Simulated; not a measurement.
# The hydrogen on a lattice site H_F in LiF (Fm-3m) at charge −1

Wanted: the geometry of H_F at charge −1 in LiF (Fm-3m), and the states that it brings. We take a cell of 54 host atoms with 1 F taken out and 1 H put in.

Main program and level: unnamed code; plane-wave PAW DFT, PBEsol and HSE06; relaxation and single points of a defect supercell at fixed charge in a uniform background.

Most raw output is cut from this account.

## 1. Set-up

The cell holds 54 atoms: 27 Li, 26 F and 1 H. Its edges and angles: a = 8.499 Å, b = 8.499 Å, c = 8.499 Å, α = 60.0°, β = 60.0°, γ = 60.0°. It derives from LiF (space group Fm-3m). Nearest the centre at fractional (0.500, 0.500, 0.500): H28 at 0.00 Å, Li47 at 2.00 Å, Li45 at 2.00 Å, Li51 at 2.00 Å, Li35 at 2.00 Å, Li33 at 2.00 Å, Li29 at 2.00 Å, F44 at 2.83 Å. The cell carries charge −1.

Structure file:

```xyz
54
Lattice="0.0000 6.0099 6.0099 6.0099 0.0000 6.0099 6.0099 6.0099 0.0000" Properties=species:S:1:pos:R:3 pbc="T T T"
Li    0.0000    0.0000    0.0000
F     2.0033    2.0033    2.0033
Li    2.0033    2.0033    0.0000
F     4.0066    4.0066    2.0033
Li    4.0066    4.0066    0.0000
F     6.0099    6.0099    2.0033
Li    2.0033    0.0000    2.0033
F     4.0066    2.0033    4.0066
Li    4.0066    2.0033    2.0033
F     6.0099    4.0066    4.0066
Li    6.0099    4.0066    2.0033
F     8.0132    6.0099    4.0066
Li    4.0066    0.0000    4.0066
F     6.0099    2.0033    6.0099
Li    6.0099    2.0033    4.0066
F     8.0132    4.0066    6.0099
Li    8.0132    4.0066    4.0066
F    10.0165    6.0099    6.0099
Li    0.0000    2.0033    2.0033
F     2.0033    4.0066    4.0066
Li    2.0033    4.0066    2.0033
F     4.0066    6.0099    4.0066
Li    4.0066    6.0099    2.0033
F     6.0099    8.0132    4.0066
Li    2.0033    2.0033    4.0066
F     4.0066    4.0066    6.0099
Li    4.0066    4.0066    4.0066
H     6.0099    6.0099    6.0099
Li    6.0099    6.0099    4.0066
F     8.0132    8.0132    6.0099
Li    4.0066    2.0033    6.0099
F     6.0099    4.0066    8.0132
Li    6.0099    4.0066    6.0099
F     8.0132    6.0099    8.0132
Li    8.0132    6.0099    6.0099
F    10.0165    8.0132    8.0132
Li    0.0000    4.0066    4.0066
F     2.0033    6.0099    6.0099
Li    2.0033    6.0099    4.0066
F     4.0066    8.0132    6.0099
Li    4.0066    8.0132    4.0066
F     6.0099   10.0165    6.0099
Li    2.0033    4.0066    6.0099
F     4.0066    6.0099    8.0132
Li    4.0066    6.0099    6.0099
F     6.0099    8.0132    8.0132
Li    6.0099    8.0132    6.0099
F     8.0132   10.0165    8.0132
Li    4.0066    4.0066    8.0132
F     6.0099    6.0099   10.0165
Li    6.0099    6.0099    8.0132
F     8.0132    8.0132   10.0165
Li    8.0132    8.0132    8.0132
F    10.0165   10.0165   10.0165
```

Known beforehand: the electronic dielectric constant, 2.09, and the static one, 9.46, from a response run on this crystal (DFPT, PBEsol) at that run's own cell.

The cell's shortest repeat is 8.5 Å.

The run is spin-polarised, with the moment locked to 1 μB.

## 2. Relaxation, PBEsol

Random displacements of about 0.05 Å break the site symmetry at the start, so that the relaxation can reach a distorted minimum if there is one. Forces are taken at one point at (¼, ¼, ¼). The cell holds 1 electron more than the neutral one, with a uniform background that keeps it neutral on the whole. The electron count is odd, so at least one spin is unpaired; this run locks the moment at 1 μB.

Contents of qm1_M1.relax/input.yaml:

```yaml
crystal:
  lattice:
    - [0.0, 2.00329385, 2.00329385]
    - [2.00329385, 0.0, 2.00329385]
    - [2.00329385, 2.00329385, 0.0]
  atoms:
    - { symbol: Li, position: [0.0, 0.0, 0.0] }
    - { symbol: F, position: [0.5, 0.5, 0.5] }
  supercell: [3, 3, 3]
  defects: [{ substitution: { at: 27, symbol: H } }]
total_charge: -1
basis:
  ecutwfc: 420
  xc_grid: 2
hamiltonian:
  xc: pbesol
  pseudopotentials: { kind: paw, paw: { folder: soft_1 }, xc_functional: pbe }
kpoints:
  mp_grid: { grid: [1, 1, 1], shift: [0.25, 0.25, 0.25] }
magnetization:
  spin_polarized: true
  initial_magnetization: 1
  spin_locking: { lock_magnetization: hard }
scf:
  occupations: { method: fixed }
  max_iter: 80
output:
  forces: true
  charged_corrections:
    epsilon: 2.09
    static_epsilon: 9.46
    defect_position: [0.5, 0.5, 0.5]
relax:
  f_tol: 0.02
  max_steps: 60
  random_displacement: { amplitude: 0.05, seed: 3658 }
checkpoint:
  write: "../qm1_M1.relax.run"
  compress: false
  write_wavefunctions: true
  write_every: 100000
```

Run with:

```
$ dft run input.yaml --threads 4 --pin off --max-ram 14131MiB --backend cpu --events-out ev --progress --plain --runs-dir out
```

It took 30 s on 4 threads of Arm Neoverse V1, shared host; peak memory 1.2 GiB.

Step by step:

```
step  energy less that of the first step (eV)  largest force component (eV/Å)
   1                                   0.0000                          0.3740
   2                                  -0.1360                          0.2390
   3                                  -0.2862                          0.0378
   4                                  -0.2882                          0.0181
```

The atoms that moved most (Å, from the sites as typed, ahead of the random displacement, the mean shift of all atoms taken out):

```
atom      dx      dy      dz  length
 F26   0.006   0.005   0.008   0.011
 F46  -0.007  -0.006  -0.005   0.011
 F30  -0.005  -0.005  -0.008   0.011
 F34  -0.006  -0.006  -0.005   0.011
 F10   0.006   0.006   0.006   0.010
 F22   0.006   0.006   0.006   0.010
  F8  -0.006  -0.007  -0.004   0.010
 F36   0.006   0.006   0.003   0.009
```

The largest force component ends at 0.0181 eV/Å, within the tolerance of 0.02 eV/Å. The energy fell by 0.29 eV, counted from the randomly displaced start.

Neighbours of H28 at the end:

```
atom  distance (Å)
Li35         2.004
Li45         2.004
Li47         2.005
Li29         2.005
Li33         2.005
Li51         2.006
 F34         2.825
 F10         2.825
 F46         2.825
 F22         2.825
 F30         2.825
 F26         2.825
 F16         2.826
 F12         2.827
 F32         2.827
 F40         2.827
```

## 3. Relaxing the atoms, HSE06

A change of functional changes the forces, most of all where a carrier localises, so the structure is relaxed again under HSE06.

The sampling is now the zone centre alone.

Contents of qm1_M1.hrelax/input.yaml:

```yaml
crystal:
  checkpoint: "../qm1_M1.relax.run"
  host: checkpoint
total_charge: -1
basis:
  ecutwfc: 420
  xc_grid: 2
hamiltonian:
  xc: hse06
  pseudopotentials: { kind: paw, paw: { folder: soft_1 } }
kpoints:
  mp_grid: { grid: [1, 1, 1] }
magnetization:
  spin_polarized: true
  initial_magnetization: 1
  spin_locking: { lock_magnetization: hard }
scf:
  occupations: { method: fixed }
  max_iter: 80
output:
  forces: true
  charged_corrections:
    epsilon: 2.09
    static_epsilon: 9.46
    defect_position: [0.5, 0.5, 0.5]
relax:
  f_tol: 0.03
  max_steps: 40
  escape_saddle: false
checkpoint:
  read: "../qm1_M1.relax.run"
  write: "../qm1_M1.hrelax.run"
  compress: false
  write_wavefunctions: true
  write_every: 100000
```

Run time: 2.5 min. Hardware: 4 threads; peak memory 1.2 GiB.

The steps of the relaxation:

```
step  energy less that of the first step (eV)  largest force component (eV/Å)
   1                                   0.0000                          0.0639
   2                                  -0.0041                          0.0423
   3                                  -0.0068                          0.0040
```

The largest force component ends at 0.0040 eV/Å, within the tolerance of 0.03 eV/Å. The energy fell by 0.01 eV.

Neighbours of H28 at the end:

```
atom  distance (Å)
Li45         2.009
Li47         2.009
Li51         2.009
Li29         2.009
Li33         2.009
Li35         2.009
 F40         2.821
 F44         2.821
 F22         2.821
 F26         2.821
 F46         2.821
 F24         2.821
 F32         2.821
 F10         2.821
 F34         2.821
 F30         2.821
```

## 4. Single point

This run also reports how far each state near the gap is spread, and the spin density at the nuclei.

Contents of qm1_M1.hyb/input.yaml:

```yaml
crystal:
  checkpoint: "../qm1_M1.hrelax.run"
  host: checkpoint
total_charge: -1
basis:
  ecutwfc: 420
  xc_grid: 2
hamiltonian:
  xc: hse06
  pseudopotentials: { kind: paw, paw: { folder: soft_1 } }
kpoints:
  mp_grid: { grid: [1, 1, 1] }
magnetization:
  spin_polarized: true
  initial_magnetization: 1
  spin_locking: { lock_magnetization: hard }
scf:
  occupations: { method: fixed }
  max_iter: 80
output:
  forces: true
  charged_corrections:
    epsilon: 2.09
    static_epsilon: 9.46
    defect_position: [0.5, 0.5, 0.5]
  eigenvalues: true
  eigenstates: { localisation: true }
  populations: true
  efg: {}
  write_density: true
  write_potential: true
  volumetric_format: npy
checkpoint:
  read: "../qm1_M1.hrelax.run"
  write: "../qm1_M1.hyb.run"
  compress: false
  write_wavefunctions: false
  write_every: 100000
```

Elapsed: 56 s, on 4 threads; peak memory 1.1 GiB.

From eigenstates.tsv, first k-point; energies on the run's zero. The participation number counts the atoms that a state is spread over, of 54; bands count from 0.

```
spin  band  energy (eV)  occupation  participation  largest share on  share
down   126       -0.958        1.00           13.9                F8   0.13
down   127       -0.958        1.00           13.6                F4   0.14
down   128       -0.794        1.00           22.9                F6   0.06
down   129       -0.794        1.00           23.0               F14   0.06
down   130       -0.794        1.00           22.9                F6   0.06
down   131        1.800        1.00            2.1               H28   0.68
down   132       10.922        0.00           51.2               Li1   0.03
down   133       11.977        0.00           26.9               H28   0.11
down   134       11.978        0.00           26.8               H28   0.11
down   135       11.978        0.00           26.7               H28   0.11
down   136       12.350        0.00           39.8               F16   0.04
  up   127       -0.967        1.00           13.6                F4   0.14
  up   128       -0.802        1.00           23.0                F6   0.06
  up   129       -0.802        1.00           23.1               F14   0.06
  up   130       -0.802        1.00           23.0                F6   0.06
  up   131        1.773        1.00            2.1               H28   0.68
  up   132       10.373        1.00           50.5               Li1   0.03
  up   133       11.861        0.00           32.0               H28   0.09
  up   134       11.862        0.00           31.8               H28   0.09
  up   135       11.862        0.00           31.6               H28   0.09
  up   136       12.166        0.00           34.1                F8   0.04
  up   137       12.195        0.00           37.7               F16   0.05
```

Under HSE06 at the zone centre alone, the highest filled state is spin up, spread over 51 of 54 atoms, and the lowest empty one, 0.55 eV above it, is spin down, spread over 51 of 54 atoms.

Valence electrons by atom (Löwdin), nearest atoms first, with the excess over far atoms of the same element, which can also hold differences between inequivalent host sites (the log counts sites from 0):

```
atom  distance from the centre (Å)  electrons  excess
 H28                          0.00      1.607       -
Li45                          2.01      2.245   0.000
Li33                          2.01      2.245   0.000
Li29                          2.01      2.245   0.000
Li51                          2.01      2.245   0.000
Li47                          2.01      2.245   0.000
Li35                          2.01      2.245   0.000
 F26                          2.82      7.751  -0.001
```

The largest moments in the atoms' spheres: Li1 0.01, Li11 0.01, Li23 0.01, Li39 0.01, Li5 0.01, Li31 0.01 μB.

Isotropic hyperfine couplings from the contact spin densities (Fermi contact term with core polarisation, no dipolar part), the largest:

```
atom  isotope  distance from the centre (Å)  contact spin density (e/Å³)  A (MHz)
  F6      19F                          4.00                         1.42    883.7
 F18      19F                          4.00                         1.42    883.6
 F42      19F                          4.00                         1.42    883.6
 F14      19F                          3.99                         1.42    883.4
 F38      19F                          3.99                         1.42    883.4
 F50      19F                          4.00                         1.42    883.1
  F4      19F                          4.90                         1.08    671.8
 F52      19F                          4.90                         1.08    671.8
 F36      19F                          4.90                         1.08    671.8
 F48      19F                          4.90                         1.08    671.7
```

Spin density in the ac plane at fractional y = 0.500, through the centre, with atoms of F and H within 0.45 Å of it.

Values in units of 1e-2 e/Å³, 13 rows by 16 columns, each cell a mean:
```
0.1 0.0 0.1 0.2 0.4 0.3 0.1 0.1 0.1 0.2 0.3 0.2 0.1 0.1 0.2 0.3
0.2 0.2 1.2 0.1 0.2 0.2 0.0 0.6 0.9 0.1 0.3 0.1 0.2 0.8 0.1 0.2
0.3 0.1 0.3 0.0 0.0 0.1 0.1 0.0 0.3 0.0 0.2 0.3 0.1 0.8 0.3 0.1
0.3 0.3 0.2 0.0 0.0 0.0 0.0 0.0 0.0 0.0 0.2 0.3 0.3 0.1 0.1 0.2
0.2 0.2 0.2 0.1 0.0 0.0 0.0 0.0 0.0 0.0 0.1 0.2 0.2 0.2 0.3 0.3
0.1 0.1 0.2 0.0 0.0 0.0 0.1 0.3 0.2 0.0 0.0 0.0 0.0 0.3 0.1 0.2
0.1 0.1 1.3 0.1 0.0 0.0 0.0 0.5 0.9 0.2 0.0 0.0 0.0 0.9 0.6 0.1
0.2 0.2 0.1 0.0 0.0 0.1 0.0 0.0 0.2 0.1 0.0 0.0 0.1 0.0 0.1 0.1
0.3 0.2 0.2 0.3 0.3 0.2 0.1 0.0 0.0 0.0 0.0 0.0 0.1 0.2 0.3 0.3
0.2 0.0 0.1 0.2 0.3 0.3 0.1 0.0 0.0 0.0 0.1 0.0 0.0 0.0 0.2 0.4
0.2 0.1 1.1 0.6 0.1 0.3 0.1 0.5 0.5 0.0 0.2 0.1 0.0 0.7 0.3 0.2
0.3 0.2 0.2 0.3 0.0 0.2 0.2 0.2 0.7 0.0 0.2 0.3 0.1 0.5 0.4 0.1
0.2 0.2 0.2 0.2 0.2 0.3 0.3 0.2 0.1 0.1 0.2 0.3 0.3 0.2 0.1 0.1
```
Columns run along a (8.5 Å), rows up along c (8.5 Å). Atoms in or near the plane, at fractional coordinates: F at (0.17, 0.17), F at (0.17, 0.50), F at (0.17, 0.83), F at (0.50, 0.17), H at (0.50, 0.50), F at (0.50, 0.83), F at (0.83, 0.17), F at (0.83, 0.50), F at (0.83, 0.83).

Electrostatic potential energy in the ac plane at fractional y = 0.500, through the centre, with atoms of F and H within 0.45 Å of it. With pseudopotentials it is smooth inside the atoms' cores, unlike the true potential.

Ten even steps from '0' (-39 eV) to '9' (8 eV), each cell a mean:
```
999999999999999999999999
998789999987899999868999
994127999941379999413799
995003899940029999500389
998301699982017999820169
999854799998548999985489
999999999999999999999999
999999999999999999999999
999999999999999999999999
998789999999999999879999
994127999997799999412799
995002899994389999500389
998301699997479999820179
999854799999999999984489
999999999999999999999999
999999999999999999999999
999999999999999999999999
998789999976899999768999
994127999941279999413799
995002899950028999500389
998301799983017999830179
999854899998548999985489
999999999999999999999999
999999999999999999999999
```
Columns run along a (8.5 Å; values clipped at the 3rd and 97th percentile), rows up along c (8.5 Å). Atoms in or near the plane, at fractional coordinates: F at (0.17, 0.17), F at (0.17, 0.50), F at (0.17, 0.83), F at (0.50, 0.17), H at (0.50, 0.50), F at (0.50, 0.83), F at (0.83, 0.17), F at (0.83, 0.50), F at (0.83, 0.83).

Valence density in the ac plane at fractional y = 0.500, through the centre, with atoms of F and H within 0.45 Å of it. It is the smooth field of the valence electrons, not physical close to the nuclei.

Values in units of 1e0 e/Å³, 13 rows by 16 columns, each cell a mean:
```
0.1 0.5 0.6 0.2 0.1 0.1 0.4 0.7 0.3 0.1 0.1 0.2 0.7 0.5 0.1 0.1
0.2 1.8 6.9 3.3 0.3 0.1 0.9 5.6 5.3 0.7 0.1 0.4 3.6 7.0 1.7 0.1
0.1 0.7 5.3 6.3 1.0 0.1 0.3 3.3 7.5 2.1 0.2 0.1 1.5 7.1 4.0 0.4
0.1 0.1 0.3 0.7 0.4 0.1 0.1 0.2 0.6 0.6 0.2 0.1 0.1 0.5 0.7 0.3
0.1 0.3 0.2 0.1 0.1 0.1 0.1 0.1 0.1 0.1 0.1 0.2 0.3 0.2 0.1 0.1
0.2 1.5 4.1 1.4 0.2 0.1 0.2 0.5 0.4 0.1 0.1 0.4 2.7 3.5 0.7 0.1
0.1 1.2 7.9 7.1 0.9 0.1 0.2 0.7 1.1 0.3 0.1 0.2 2.8 9.9 3.9 0.3
0.1 0.1 0.8 1.9 0.7 0.1 0.1 0.1 0.3 0.2 0.1 0.1 0.3 1.4 1.5 0.4
0.1 0.1 0.1 0.1 0.1 0.1 0.1 0.1 0.1 0.1 0.1 0.1 0.1 0.1 0.1 0.1
0.2 1.0 1.7 0.5 0.1 0.1 0.6 1.8 0.9 0.1 0.1 0.4 1.5 1.4 0.3 0.1
0.2 1.8 9.0 5.5 0.6 0.1 0.7 6.5 8.4 1.4 0.1 0.3 3.8 9.8 3.0 0.2
0.1 0.3 2.5 4.0 0.9 0.1 0.1 1.4 4.1 1.7 0.2 0.1 0.6 3.6 2.7 0.4
0.1 0.1 0.1 0.3 0.2 0.1 0.1 0.1 0.2 0.3 0.1 0.1 0.1 0.2 0.3 0.2
```
Columns run along a (8.5 Å), rows up along c (8.5 Å). Atoms in or near the plane, at fractional coordinates: F at (0.17, 0.17), F at (0.17, 0.50), F at (0.17, 0.83), F at (0.50, 0.17), H at (0.50, 0.50), F at (0.50, 0.83), F at (0.83, 0.17), F at (0.83, 0.50), F at (0.83, 0.83).

## 5. Single point on the relaxed structure

The energy is taken again at one point at (¼, ¼, ¼), on the same structure.

The sampling is now one point at (¼, ¼, ¼).

Contents of qm1_M1.hybq/input.yaml:

```yaml
crystal:
  checkpoint: "../qm1_M1.hrelax.run"
  host: checkpoint
total_charge: -1
basis:
  ecutwfc: 420
  xc_grid: 2
hamiltonian:
  xc: hse06
  pseudopotentials: { kind: paw, paw: { folder: soft_1 } }
kpoints:
  mp_grid: { grid: [1, 1, 1], shift: [0.25, 0.25, 0.25] }
magnetization:
  spin_polarized: true
  initial_magnetization: 1
  spin_locking: { lock_magnetization: hard }
scf:
  occupations: { method: fixed }
  max_iter: 80
output:
  forces: true
  charged_corrections:
    epsilon: 2.09
    static_epsilon: 9.46
    defect_position: [0.5, 0.5, 0.5]
  eigenvalues: true
checkpoint:
  read: "../qm1_M1.hrelax.run"
  write: "../qm1_M1.hybq.run"
  compress: false
  write_wavefunctions: false
  write_every: 100000
```

Elapsed: 2.7 min, on 4 threads; peak memory 1.9 GiB.

Under HSE06 at one point at (¼, ¼, ¼) the largest force component on this structure is 0.06 eV/Å. Filled and empty levels lie 0.54 eV apart.

The largest moments in the atoms' spheres: Li1 0.01, Li11 0.01, Li23 0.01, Li39 0.01, Li31 0.01, Li15 0.01 μB.

From the caveats of place-levels on the HSE06 run of this state at one point at (¼, ¼, ¼), each cut to its opening words:

- charge −1 (1 μB): how wide its charge is, is not read beside other atoms or cores, and a band state would take no correction
- charge −1 (1 μB): a band-filling correction moves a carrier to the host's band edge, which changes its energy by -0.175 eV
- charge −1 (1 μB): its alignment with the host at atomic sites is doubtful: the cell is too small to show whether the defect's potential has decayed: take a larger one
- charge −1 (1 μB): flagged: gap may close across zone
- charge −1 (1 μB): flagged: stability check not made

## 6. Results

| Item | Value |
| --- | --- |
| charge | −1 |
| total moment | 1.00 μB, locked in the input |
| energy gained in the first finished relaxation of this state as set up | 0.29 eV, from the randomly displaced start |
| largest displacement from the ideal sites (HSE06) | 0.01 Å, counted against the far atoms |
| neighbours of H28 (HSE06) | Li 2.01, Li 2.01, Li 2.01, Li 2.01, Li 2.01, Li 2.01 Å |
| move of H28 off its site | 0.00 Å |
| highest filled state at the first k-point | spin up, spread over 51 of 54 atoms |
| lowest empty state at the first k-point | 0.55 eV above it, spin down, spread over 51 of 54 atoms |
| largest moment in an atom's sphere | 0.01 μB on Li1, 6.0 Å from the centre |
| largest moment in an atom's sphere | 0.01 μB on Li1, 6.0 Å from the centre |

What this shows: At charge −1 the cell relaxes by 0.29 eV from its start (a figure that depends in part on that start) in its first finished relaxation; after the last one (HSE06) atoms stand up to 0.01 Å from the ideal sites; at the first k-point the highest filled state is spread over 51 of 54 atoms and the lowest empty one lies 0.55 eV above it. place-levels (HSE06) holds charge −1 at 1 μB, and puts (0/−1) at 11.63 eV (with band filling) above the valence top, with a gap of 11.55 eV. The energy fell by 0.288 eV from the randomly displaced start; against the sites as typed, F26 ends farthest off, by 0.01 Å, once the mean shift is taken out. Under HSE06, first to last step the energy falls by 0.007 eV; the largest move, 0.010 Å, is that of F8. Under HSE06 the spin or a carrier reads as spread out; as far as it is, those hyperfine couplings shrink as the cell grows and aren't those of a centre alone. Under HSE06 at one point at (¼, ¼, ¼), the place-levels run that reads this state adds a band-filling term of -0.18 eV, which it does where it finds carriers beyond a band edge of the host. Keep in mind: one k-point off the zone centre stands for the whole zone; the images are only 8.5 Å apart.

[Logs are printed without paths, hosts, clocks, repeated set-up lines and the standing remarks that a program may print on its own settings, such as how far it seeks lower states.]

[Hosts, paths, dates, database ids (printed as entryN), source tags and the programs' standing remarks are cut or masked in the printed files.]

[A defect's name tells the site on which it was built; relaxed atoms can leave that site.]

[For some hosts the program warned that the k-mesh of the response run may be too coarse for force constants and the static dielectric constant; such warnings are not shown here.]
